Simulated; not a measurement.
# TlC6OF5: valence-band photoemission

Aim: the valence spectrum of TlC6OF5 from He I to hard X-rays, and which orbitals make each feature. Spin–orbit coupling is left out of the bands throughout.

Program: an electronic-structure code. Level of theory: DFT, PBE, plane-wave PAW, default files, scalar-relativistic, in the first sound run; inputs show where later runs differ. Results are calculated unless marked as measured.

### Step 1. Set-up

The cell holds 26 atoms: 2 Tl, 10 F, 2 O and 12 C. Cell: a = 4.182 Å, b = 9.209 Å, c = 9.710 Å, α = 107.1°, β = 101.9°, γ = 90.8°.

### Step 2. Self-consistent run, DOS and bands

The base run gives the projected DOS, from which the spectra are built. The DOS is taken on a denser mesh than the density.

Contents of input.yaml:

```yaml
crystal:
  lattice:
    - [4.1823, 0.0, 0.0]
    - [-0.1356460491, 9.2078009095, 0.0]
    - [-1.9996716648, -2.8772402461, 9.0561951149]
  atoms:
    - { symbol: Tl, position: [0.81076, 0.64578, 0.67223] }
    - { symbol: Tl, position: [0.18924, 0.35422, 0.32777] }
    - { symbol: F, position: [0.8204, 0.9785, 0.1061] }
    - { symbol: F, position: [0.1796, 0.0215, 0.8939] }
    - { symbol: F, position: [0.351, 0.7422, 0.9856] }
    - { symbol: F, position: [0.649, 0.2578, 0.0144] }
    - { symbol: F, position: [0.1928, 0.787, 0.5008] }
    - { symbol: F, position: [0.8072, 0.213, 0.4992] }
    - { symbol: F, position: [0.2939, 0.5323, 0.1223] }
    - { symbol: F, position: [0.7061, 0.4677, 0.8777] }
    - { symbol: F, position: [0.2413, 0.9961, 0.3643] }
    - { symbol: F, position: [0.7587, 0.0039, 0.6357] }
    - { symbol: O, position: [0.7173, 0.547, 0.3846] }
    - { symbol: O, position: [0.2827, 0.453, 0.6154] }
    - { symbol: C, position: [0.977, 0.7737, 0.3736] }
    - { symbol: C, position: [0.023, 0.2263, 0.6264] }
    - { symbol: C, position: [0.5332, 0.6451, 0.1838] }
    - { symbol: C, position: [0.4668, 0.3549, 0.8162] }
    - { symbol: C, position: [0.7927, 0.8725, 0.1738] }
    - { symbol: C, position: [0.2073, 0.1275, 0.8262] }
    - { symbol: C, position: [0.5604, 0.7529, 0.1135] }
    - { symbol: C, position: [0.4396, 0.2471, 0.8865] }
    - { symbol: C, position: [0.004, 0.8812, 0.3047] }
    - { symbol: C, position: [0.996, 0.1188, 0.6953] }
    - { symbol: C, position: [0.7395, 0.6507, 0.3177] }
    - { symbol: C, position: [0.2605, 0.3493, 0.6823] }
kpoints:
  mp_grid: { grid: [6, 4, 4] }
  band_path:
    path:
      - [[0.0, 0.0, 0.0], [0.0, -0.5, 0.0]]
      - [[-0.5, 0.0, 0.0], [0.0, 0.0, 0.0], [0.0, 0.0, -0.5]]
      - [[0.5, 0.5, -0.5], [0.0, 0.0, 0.0], [0.5, 0.0, -0.5]]
      - [[0.0, 0.5, -0.5], [0.0, 0.0, 0.0], [0.5, -0.5, 0.0]]
    npoints: 8
scf:
  occupations: { method: fermi_dirac, width: 0.02 }
  n_extra_bands: 40
hamiltonian:
  xc: pbe
  pseudopotentials: { kind: paw }
output:
  forces: true
  stress: true
  dos:
    projected:
      site_lists:
        Tl: [0, 1]
        F: [2, 3, 4, 5, 6, 7, 8, 9, 10, 11]
        O: [12, 13]
        C: [14, 15, 16, 17, 18, 19, 20, 21, 22, 23, 24, 25]
    de: 0.05
    e_range: [-30, 12]
    nscf_kmesh: { grid: [10, 4, 4] }
  fatbands: true
```

Started as:

```sh
dft run input.yaml --threads 4 --pin off --max-ram 8192MiB --backend cpu --events-out ev --progress --plain --runs-dir out
```

Numbers of over 12 decimals in the logs are rounded to 6 here.

Log:

```text
scf.n_extra_bands = 40 over 78 filled bands (N_el = 156.0): the run solves 118 bands
Engine: dft, x86_64-unknown-linux-gnu
Pseudopotentials: kind: paw
Pseudopotential: Tl, paw, valence charge 13, recommended cutoff 420 eV (normal), Tl.paw
Pseudopotential: F, paw, valence charge 7, recommended cutoff 420 eV (normal), F.paw
Pseudopotential: O, paw, valence charge 6, recommended cutoff 420 eV (normal), O.paw
Pseudopotential: C, paw, valence charge 4, recommended cutoff 420 eV (normal), C.paw
Functional definition: PBE
  parameter kappa = 0.804
  parameter beta = 0.066725
  exchange = pbe_x(kappa = kappa, mu = beta*pi^2/3)
  correlation = pbe_c(beta = beta)
Crystal: 26 atoms, lattice volume = 348.752 Å³
Basis set: ecut = 420 eV, 6791 PW (Γ), exchange–correlation on 60×128×144 points (8 copies of the dense FFT grid, shifted against one another)
Bands: 118, of which v1, the nominal top of the filled ones, is band 78 counted from 1 (77 counted from 0)
Symmetry: 2 space group operations
Space group: P-1 (ITA 2), of the structure as read, at distance tolerance 7.0e-5 Å
k-points: 52 of 96
Non-local potential: Tl, projectors of the file, l = 0: 2, l = 1: 2, l = 2: 2, l = 3: 1
Non-local potential: F, projectors of the file, l = 0: 2, l = 1: 2, l = 2: 1
Non-local potential: O, projectors of the file, l = 0: 2, l = 1: 2, l = 2: 1
Non-local potential: C, projectors of the file, l = 0: 2, l = 1: 2, l = 2: 1
PAW form: soft (Blöchl's): semilocal exchange-correlation on the pseudo side does not see the compensation charge
PAW one-centre angular grid: Tl, 590 points (default); XC on 64 Gauss nodes
PAW one-centre angular grid: F, 110 points (default); XC on 64 Gauss nodes
PAW one-centre angular grid: O, 110 points (default); XC on 64 Gauss nodes
PAW one-centre angular grid: C, 110 points (default); XC on 64 Gauss nodes
Initial density: superposition of atomic densities (neutral atoms: chi_scale 0, normalization atom), corrected by the library's trained network
Initial wavefunctions: pseudopotential atomic-orbital guess
Functional: x = pbe(κ = 0.804, μ = 0.219515), c = pbe(β = 0.066725)
SCF iter   1: F=—  HF=-35106.321584 eV  |F-HF|=—  |Δ(HF+E_count)|=         —  Δρ=6.35e-3  dr2=1.34e-1  ethr=1.77e-3  ⟨swp⟩=6.2  Hψ=25502  notcnv=0  defer=338
preconditioner: auto → Resta (q_TF=auto, 2.386 Å⁻¹)  ε∞=2.8  [insulator: Δε(μ)=2.560 eV  Ē_g=18.528 eV  σ=0.020 eV  W_gap=1.00  n_scr=80 (ndim 8)  ℏωp=24.8 eV  f_vac=0.173  D(μ)=0.00/eV (n_scr^D=0)  ε∞_Penn≈2.8]
SCF iter   2: F=—  HF=-35106.296494 eV  |F-HF|=—  |Δ(HF+E_count)|=   2.51e-2  Δρ=3.10e-3  dr2=2.10e-2  ethr=8.59e-5  ⟨swp⟩=2.0  Hψ=11021  notcnv=0  defer=1666
SCF iter   3: F=—  HF=-35106.294221 eV  |F-HF|=—  |Δ(HF+E_count)|=   2.27e-3  Δρ=1.38e-3  dr2=6.45e-3  ethr=1.35e-5  ⟨swp⟩=2.0  Hψ=8416  notcnv=0  defer=1666
SCF iter   4: F=—  HF=-35106.293583 eV  |F-HF|=—  |Δ(HF+E_count)|=   6.38e-4  Δρ=4.27e-4  dr2=7.98e-4  ethr=4.14e-6  ⟨swp⟩=2.0  Hψ=8409  notcnv=0  defer=1666
SCF iter   5: F=—  HF=-35106.293538 eV  |F-HF|=—  |Δ(HF+E_count)|=   4.47e-5  Δρ=1.70e-4  dr2=8.37e-5  ethr=5.12e-7  ⟨swp⟩=2.0  Hψ=8006  notcnv=0  defer=1666
SCF iter   6: F=—  HF=-35106.293723 eV  |F-HF|=—  |Δ(HF+E_count)|=   1.84e-4  Δρ=8.99e-5  dr2=2.02e-5  ethr=5.36e-8  ⟨swp⟩=2.0  Hψ=8354  notcnv=0  defer=1666
SCF iter   7: F=—  HF=-35106.293721 eV  |F-HF|=—  |Δ(HF+E_count)|=   1.23e-6  Δρ=1.66e-5  dr2=8.32e-7  ethr=1.30e-8  ⟨swp⟩=2.0  Hψ=8361  notcnv=0  defer=1666
SCF iter   8: F=—  HF=-35106.293722 eV  |F-HF|=—  |Δ(HF+E_count)|=   8.56e-7  Δρ=7.44e-6  dr2=1.83e-7  ethr=5.33e-10  ⟨swp⟩=2.0  Hψ=8006  notcnv=0  defer=1666
SCF iter   9: F=-35106.293722 eV  HF=-35106.293722 eV  |F-HF|=8.54e-9  |Δ(HF+E_count)|=   6.44e-8  Δρ=1.96e-6  dr2=1.35e-8  ethr=6.41e-11  ⟨swp⟩=12.5  Hψ=32691  notcnv=0
SCF 1 converged in 9 iterations: F = -35106.293722 eV  dr2 = 1.35e-8
  greatest PAW one-centre occupation: 0.968 electrons in one spin orbital (limit 2), on the Tl atom at site 1 (counted from 0), in its partial waves of l = 2
NSCF: frozen V_eff on 60 k-points
NSCF: frozen V_eff on 84 k-points
SCF converged after 9 iterations
Free energy (F): -35106.293722 eV
Harris-Foulkes:  -35106.293722 eV  (|F-HF|=8.54e-9)
Internal energy: -35106.293722 eV  (E = F + TS)
E sigma→0 (E₀):  -35106.293722 eV
Fermi energy:    4.865872 eV
--- Per-component energies (eV) ---
  E_band       = -1021.597451
  E_kinetic    = 4171.071331
  E_local      = -12705.836648  (includes V_loc(G=0)·N_el)
  E_nonlocal   = 1795.193168
  E_hartree    = 4633.105884
  E_xc         = -1974.101596
  E_vxc        = -2195.804856  (∫ρ·V_xc dr)
  E_paw        = -23837.696258  (= ΣΔE_a)
  E_vpaw       = -1352.460992  (= ΣTr[D̂ρ^β])
  E_aug_tail   = 0.025600  (compensation charges beyond the density's cutoff)
  E_ewald      = -7188.055204
  E_smearing   = -0.000000  (= −TS)
  E_closure    = -0.000000  (closes the sum)
  Σ components = -35106.293722   (vs F -35106.293722, Δ=0.00e0)
--- Forces (eV/Å), atoms counted from 1 ---
  atom   1  Tl     0.00180744     0.09867903     0.13143752
  atom   2  Tl    -0.00180744    -0.09867903    -0.13143752
  atom   3  F     -0.01988364     0.14633823    -0.08210140
  atom   4  F      0.01988364    -0.14633823     0.08210140
  atom   5  F     -0.18810918     0.08448066    -0.39260084
  atom   6  F      0.18810918    -0.08448066     0.39260084
  atom   7  F      0.27822507    -0.18893275     0.58789865
  atom   8  F     -0.27822507     0.18893275    -0.58789865
  atom   9  F     -0.33543110    -0.34316449    -0.27593791
  atom  10  F      0.33543110     0.34316449     0.27593791
  atom  11  F      0.06349905     0.08256999     0.02637587
  atom  12  F     -0.06349905    -0.08256999    -0.02637587
  atom  13  O     -0.04755610    -0.36087310     0.21431931
  atom  14  O      0.04755610     0.36087310    -0.21431931
  atom  15  C      0.05411438    -0.35205360     0.39072277
  atom  16  C     -0.05411438     0.35205360    -0.39072277
  atom  17  C     -0.15794043    -0.07083063    -0.07678235
  atom  18  C      0.15794043     0.07083063     0.07678235
  atom  19  C      0.45227781     0.99045060    -0.30343294
  atom  20  C     -0.45227781    -0.99045060     0.30343294
  atom  21  C     -0.66626426    -0.23912369    -0.71968465
  atom  22  C      0.66626426     0.23912369     0.71968465
  atom  23  C      0.60222091     0.80707163     0.30799261
  atom  24  C     -0.60222091    -0.80707163    -0.30799261
  atom  25  C     -0.03637903    -0.37227993     0.17832727
  atom  26  C      0.03637903     0.37227993    -0.17832727
  max |Σ_I F_I| component: 0.00e0 eV/Å
--- Stress (GPa, compression-positive) ---
        4.183747       1.455089       2.244947
        1.455091       6.147445      -1.303751
        2.244947      -1.303753       6.432917
  P = ⅓ Tr σ = 5.5880 GPa (55.880 kbar)
--- Band table (eV; the first three rows and the last of 52) ---
  k-point 0: bands = [... 74 lower, 2.4648, 2.5941, 3.3566, 3.5589, 6.6898, 7.1108, 7.3162, 7.4626, ... 36 higher]
  k-point 1: bands = [... 74 lower, 2.4331, 2.6033, 3.3665, 3.5543, 6.5831, 7.0673, 7.2590, 7.3469, ... 36 higher]
  k-point 2: bands = [... 74 lower, 2.3660, 2.6124, 3.3766, 3.5493, 6.4998, 6.9015, 7.3211, 7.3591, ... 36 higher]
  k-point 51: bands = [... 74 lower, 2.9130, 2.9257, 3.4281, 3.5122, 6.7900, 7.0806, 7.6945, 7.8851, ... 36 higher]
```

The job ended after 1.8 min (4 threads of AMD EPYC 7B13 (Zen 3), shared host; peak memory 2.2 GiB; 7.2 min of CPU time).

This step gave:

| Quantity | Value |
| --- | --- |
| free energy | -35106.2937 eV |
| Fermi energy | 4.866 eV |
| symmetry operations | 2 |
| pressure | 5.588 GPa |
| gap on the k-mesh | 2.469 eV |
| zero of energy | valence-band maximum |
| share of occupied states in no projected shell | 0.0059 of the occupied states in the window |
| gap on the path | 2.469 eV |
| least direct gap on the path | 2.554 eV |
| valence top on path | 0 eV |

Electronic bands along the path, in eV, zero at the valence-band maximum; v1 is the highest filled band, c1 the lowest empty one:

```csv
point,v4,v3,v2,v1,c1,c2,c3,c4
Γ,-1.15,-1.02,-0.26,-0.06,3.07,3.49,3.70,3.85
halfway,-1.19,-1.00,-0.24,-0.08,2.84,3.50,3.71,3.77
X,-1.25,-0.98,-0.20,-0.12,2.69,3.34,3.71,3.85
jump to Y,-0.73,-0.67,-0.25,0.00,3.33,3.42,4.11,4.20
halfway,-1.01,-0.91,-0.28,-0.06,3.43,3.78,4.02,4.03
Γ,-1.15,-1.02,-0.26,-0.06,3.07,3.49,3.70,3.85
halfway,-1.18,-1.01,-0.25,-0.06,2.97,3.45,3.64,3.73
Z,-1.25,-1.00,-0.24,-0.07,2.88,3.29,3.71,3.74
jump to R2,-0.70,-0.69,-0.19,-0.10,3.17,3.46,4.08,4.27
halfway,-1.00,-0.90,-0.22,-0.11,3.32,3.75,4.00,4.07
Γ,-1.15,-1.02,-0.26,-0.06,3.07,3.49,3.70,3.85
halfway,-1.02,-0.87,-0.26,-0.08,3.35,3.96,4.00,4.10
T2,-0.76,-0.66,-0.17,-0.06,3.11,3.54,4.06,4.18
jump to U2,-1.15,-0.94,-0.22,-0.09,2.47,2.96,3.70,3.88
halfway,-1.15,-0.98,-0.22,-0.09,2.65,3.27,3.71,3.86
Γ,-1.15,-1.02,-0.26,-0.06,3.07,3.49,3.70,3.85
halfway,-1.03,-0.88,-0.28,-0.08,3.27,3.80,3.98,4.05
V2,-0.78,-0.61,-0.23,-0.07,3.35,3.46,4.13,4.22
```

Of the projections kept (Tl s, Tl p, Tl d, F p, O p, C s, C p, not projected), the largest for each band there; the rest of the weight can lie on other orbitals:

```csv
point,v4,v3,v2,v1,c1,c2,c3,c4
Γ,C p 0.68,O p 0.63,C p 0.58,C p 0.51,C p 0.29,Tl p 0.70,C p 0.77,Tl p 0.57
X,C p 0.69,O p 0.62,C p 0.58,C p 0.51,Tl p 0.44,Tl p 0.35,C p 0.75,C p 0.84
Y,C p 0.70,C p 0.72,C p 0.59,C p 0.48,Tl p 0.63,Tl p 0.71,C p 0.59,C p 0.77
Γ,C p 0.68,O p 0.63,C p 0.58,C p 0.51,C p 0.29,Tl p 0.70,C p 0.77,Tl p 0.57
Z,C p 0.68,O p 0.64,C p 0.58,C p 0.51,Tl p 0.41,C p 0.25,C p 0.62,Tl p 0.53
R2,C p 0.71,C p 0.72,C p 0.59,C p 0.49,Tl p 0.59,Tl p 0.75,C p 0.77,C p 0.79
```

The DOS has structure finer than the step of the table below, so its rows give means over 1 eV, whole bins alone (the curve runs from -28.1 to 12.0 eV). Peaks (eV: height): total -26.5: 41.5, -20.2: 40, -13.7: 40, -9.9: 103; F 2p -5.7: 18.0, -5.3: 18.4, -5.1: 23.2, -4.7: 16.9; C 2p -17.1: 12.8, -13.7: 13.3, -9.4: 21.2, 8.6: 16.8; Tl 5d -9.9: 99.5; O 2p -5.9: 4.59, -1.8: 8.06, -1.0: 7.67, -0.2: 4.85.

DOS against E, zero at the valence-band maximum; means over each step; 7 of 10 lines; values in states/eV/cell:

```csv
E (eV),total,F 2p,C 2p,Tl 5d,O 2p,Tl 6s,C 2s
-27,4.20,0.124,0.334,0,0.00108,7.9e-4,0.539
-26,15.8,0.368,1.85,3.3e-4,0.00256,0.00140,1.06
-25,0,0,0,0,0,0,0
-24,0,0,0,0,0,0,0
-23,0,0,0,0,0,0,0
-22,0,0,0,0,0,0,0
-21,0,0,0,0,0,0,0
-20,4.00,0.00692,0.563,0.00685,0.196,0.0105,0.806
-19,0,0,0,0,0,0,0
-18,0,0,0,0,0,0,0
-17,4.00,0.125,1.44,9.0e-4,8.9e-5,6.3e-4,2.01
-16,0,0,0,0,0,0,0
-15,0,0,0,0,0,0,0
-14,8.00,0.986,2.40,0.00767,0.0313,0.00440,3.58
-13,0,0,0,0,0,0,0
-12,0,0,0,0,0,0,0
-11,8.00,2.58,3.05,0.125,0.101,0.00429,1.21
-10,23.8,2.47,1.33,19.3,0.185,0.0171,0.104
-9,8.40,4.06,3.12,0.365,0.106,0.0130,0.232
-8,14.6,8.25,5.22,0.0570,0.214,0.0796,0.180
-7,8.51,5.09,2.25,0.0270,0.626,0.268,0.0372
-6,12.9,9.53,1.50,0.0571,1.23,0.107,0.0908
-5,15.4,11.7,1.57,0.0274,1.09,0.572,0.293
-4,10.4,5.41,2.46,0.0249,1.14,0.882,0.208
-3,4.29,1.17,1.37,0.00799,0.611,0.918,0.0117
-2,3.71,0.370,0.750,0.0170,1.79,0.465,0.0656
-1,6.00,1.12,3.02,0.00467,1.20,0.379,0.0506
0,4.00,0.486,2.13,0.00454,1.10,0.0818,0.00204
1,0,0,0,0,0,0,0
2,0.00553,4.9e-4,0.00103,0,5.4e-5,8.3e-6,4.7e-4
3,2.74,0.283,0.568,7.3e-4,0.0364,0.0283,0.265
4,11.1,0.906,6.18,0.00238,0.240,0.0422,0.389
5,7.17,0.435,1.80,0.00323,0.388,0.0670,0.296
6,3.59,0.221,0.775,0.00143,0.124,0.0320,0.0861
7,5.68,0.752,2.55,6.4e-4,0.108,0.00477,0.243
8,4.74,0.421,2.06,2.9e-4,0.100,0.00225,0.191
9,10.2,0.667,3.64,3.6e-4,0.123,0.00233,0.944
10,9.55,0.535,1.06,2.2e-4,0.105,0.00246,1.25
11,9.78,0.309,0.592,1.8e-4,0.106,0.00165,1.22
```

This run's widths, added to any smearing of the DOS itself: Gaussian 0.45 eV, Lorentzian 0.05 eV plus 0.05 an eV of depth. Table of intensity by binding energy, zero at the valence-band maximum; values in % of the maximum within 13 eV:

```csv
binding energy (eV),21.2 eV,60 eV,1486.7 eV,8047.8 eV
-1,1.14,0.474,0.137,0.130
0,52.3,10.6,0.663,0.855
1,71.4,15.8,1.41,2.50
2,30.0,8.69,1.13,1.94
3,30.9,9.32,1.99,4.11
4,66.2,26.3,2.26,2.51
5,83.2,42.4,3.22,2.68
6,82.4,41.4,3.56,2.06
7,65.9,26.9,3.06,2.60
8,83.1,32.8,5.37,3.97
9,-,31.7,15.0,13.7
10,-,97.5,98.2,98.3
11,-,22.3,13.2,11.6
12,-,5.80,3.40,2.93
13,-,4.00,2.21,1.61
14,-,9.45,4.31,2.27
15,-,2.31,1.22,0.776
16,-,1.60,0.901,0.565
17,-,4.14,2.02,1.01
18,-,1.57,0.960,0.532
19,-,1.28,1.07,0.586
20,-,3.60,3.29,1.66
21,-,1.76,1.71,0.890
22,-,0.857,1.02,0.555
23,-,0.881,1.28,0.689
24,-,1.41,2.33,1.23
25,-,3.62,6.43,3.37
26,-,11.0,19.9,10.4
27,-,6.85,12.2,6.33
28,-,2.03,3.54,1.86
```

Maxima picked by a test of local sharpness, so broad peaks and shoulders can be missing; peaks within 0.45 eV of a curve's cut are left out. Valence peaks, by row:

```csv
photon energy (eV),binding energy (eV),height (% of the maximum within 13 eV),main shell,its share (%)
21.2,7.848,85.81,C 2p,56.31
21.2,5.948,82.74,F 2p,62.54
21.2,4.598,100,F 2p,49.61
21.2,2.698,39.8,C 2p,54.26
21.2,1.798,34.18,O 2p,65.04
21.2,0.9477,72.41,C 2p,61.05
21.2,0.1477,68.63,C 2p,65.29
60,26.25,11.81,F 2s,76.16
60,17.1,4.235,C 2s,48.22
60,13.9,9.758,C 2s,37.67
60,9.948,100,Tl 5d,87.36
60,7.948,32.97,F 2p,73.42
60,5.898,42.25,F 2p,83.52
60,4.698,43.34,F 2p,79.29
60,2.698,11.19,F 2p,52.08
60,1.798,10.11,O 2p,71.76
60,0.9977,16.06,O 2p,39.28
60,0.1477,13.74,O 2p,42.53
1487,26.25,21.23,F 2s,97.19
1487,13.9,4.449,C 2s,38.84
1487,9.948,100,Tl 5d,98.25
8048,26.25,11.06,F 2s,97.51
8048,9.948,100,Tl 5d,99.23
```

The intensity has structure finer than the step of the table below, so its rows give means over 1 eV, whole bins alone (the curve runs from -28.1 to 1.38 eV). Peaks (eV: height): F K -5.2: 99.9; F K, E along x -5.9: 128; F K, E along y -7.9: 69.2, -5.2: 120; F K, E along z -8.0: 63.7, -5.1: 102; O K -4.5: 76.8, -1.8: 99.2, -1.0: 86.1, -0.1: 76.8.

Shapes are the site's partial DOS without matrix elements, which overweights lines from ligand s bands. Intensity against emission energy less the core level's binding energy, zero at the valence-band maximum; means over each step; 7 of 12 lines; values in % of the unpolarised maximum:

```csv
emission energy less the core level's binding energy (eV),F K,"F K, E along x","F K, E along y","F K, E along z",O K,"O K, E along x","O K, E along y"
-27,1.26,1.01,1.22,1.55,0.136,0.0605,0.239
-26,1.66,1.31,1.70,1.96,0.167,0.0690,0.298
-25,0.765,0.614,0.808,0.872,0.162,0.0659,0.294
-24,0.393,0.334,0.405,0.441,0.203,0.0719,0.387
-23,0.308,0.273,0.312,0.339,0.313,0.0864,0.634
-22,0.299,0.271,0.299,0.326,0.651,0.121,1.40
-21,0.332,0.306,0.324,0.366,2.28,0.266,5.14
-20,0.393,0.364,0.378,0.438,4.00,0.419,9.09
-19,0.471,0.422,0.473,0.517,1.31,0.208,2.86
-18,0.737,0.622,0.765,0.824,0.537,0.161,1.06
-17,1.21,0.977,1.28,1.38,0.387,0.171,0.684
-16,1.17,0.989,1.20,1.33,0.382,0.203,0.621
-15,2.32,1.89,2.32,2.74,0.524,0.276,0.840
-14,5.90,4.58,6.11,7.02,1.19,0.446,2.12
-13,4.15,3.35,4.31,4.80,1.07,0.507,1.76
-12,7.93,6.61,7.38,9.80,1.79,1.03,2.59
-11,18.3,13.9,19.3,21.5,4.72,2.50,7.20
-10,25.7,19.4,28.5,29.4,8.03,5.89,9.46
-9,43.9,36.9,42.2,52.6,6.90,4.58,9.09
-8,59.3,55.6,62.1,60.0,11.3,8.50,13.7
-7,60.3,83.6,46.8,50.5,31.9,12.9,57.8
-6,88.0,119,71.8,73.5,50.5,13.8,106
-5,95.0,74.1,116,95.1,53.0,61.1,52.0
-4,53.8,38.1,68.2,55.2,49.5,61.6,41.4
-3,17.4,21.3,15.6,15.4,36.1,47.5,27.8
-2,8.40,11.5,6.51,7.17,74.2,96.0,20.5
-1,10.8,16.6,6.94,8.75,69.9,89.7,18.4
0,6.04,9.53,3.76,4.85,49.7,79.0,24.9
```

Sums over each group's atoms; left-over states aren't shared out by site. Site centres, by row:

```csv
group,element,shell,occupied states,centre of occupied part (eV),centre up to the window's top (eV)
Tl,Tl,6s,3.805,-3.718,-3.315
Tl,Tl,6p,1.224,-6.866,3.779
Tl,Tl,5d,19.99,-9.911,-9.904
F,F,2s,18.19,-24.12,-21.93
F,F,2p,53.82,-6.745,-5.631
O,O,2s,3.309,-16.77,-14.22
O,O,2p,9.636,-3.96,-2.48
C,C,2s,10.49,-15.65,-6.1
C,C,2p,34.37,-8.587,-3.036
```

[end of part 1 of 4]

[Logs are printed without paths, hosts, clocks, repeated set-up lines and the standing remarks that a program may print on its own settings, such as how far it seeks lower states.]

[Hosts, paths, dates, database ids (printed as entryN), source tags and the programs' standing remarks are cut or masked in the printed files.]

[Maps of the electrostatic potential energy from the program leave out the sawtooth potential of an applied field or a dipole correction, so their vacuum need not be flat; work functions include it.]

[Peak lists hold at most the 14 tallest peaks of each spectrum; further lines can be left out.]
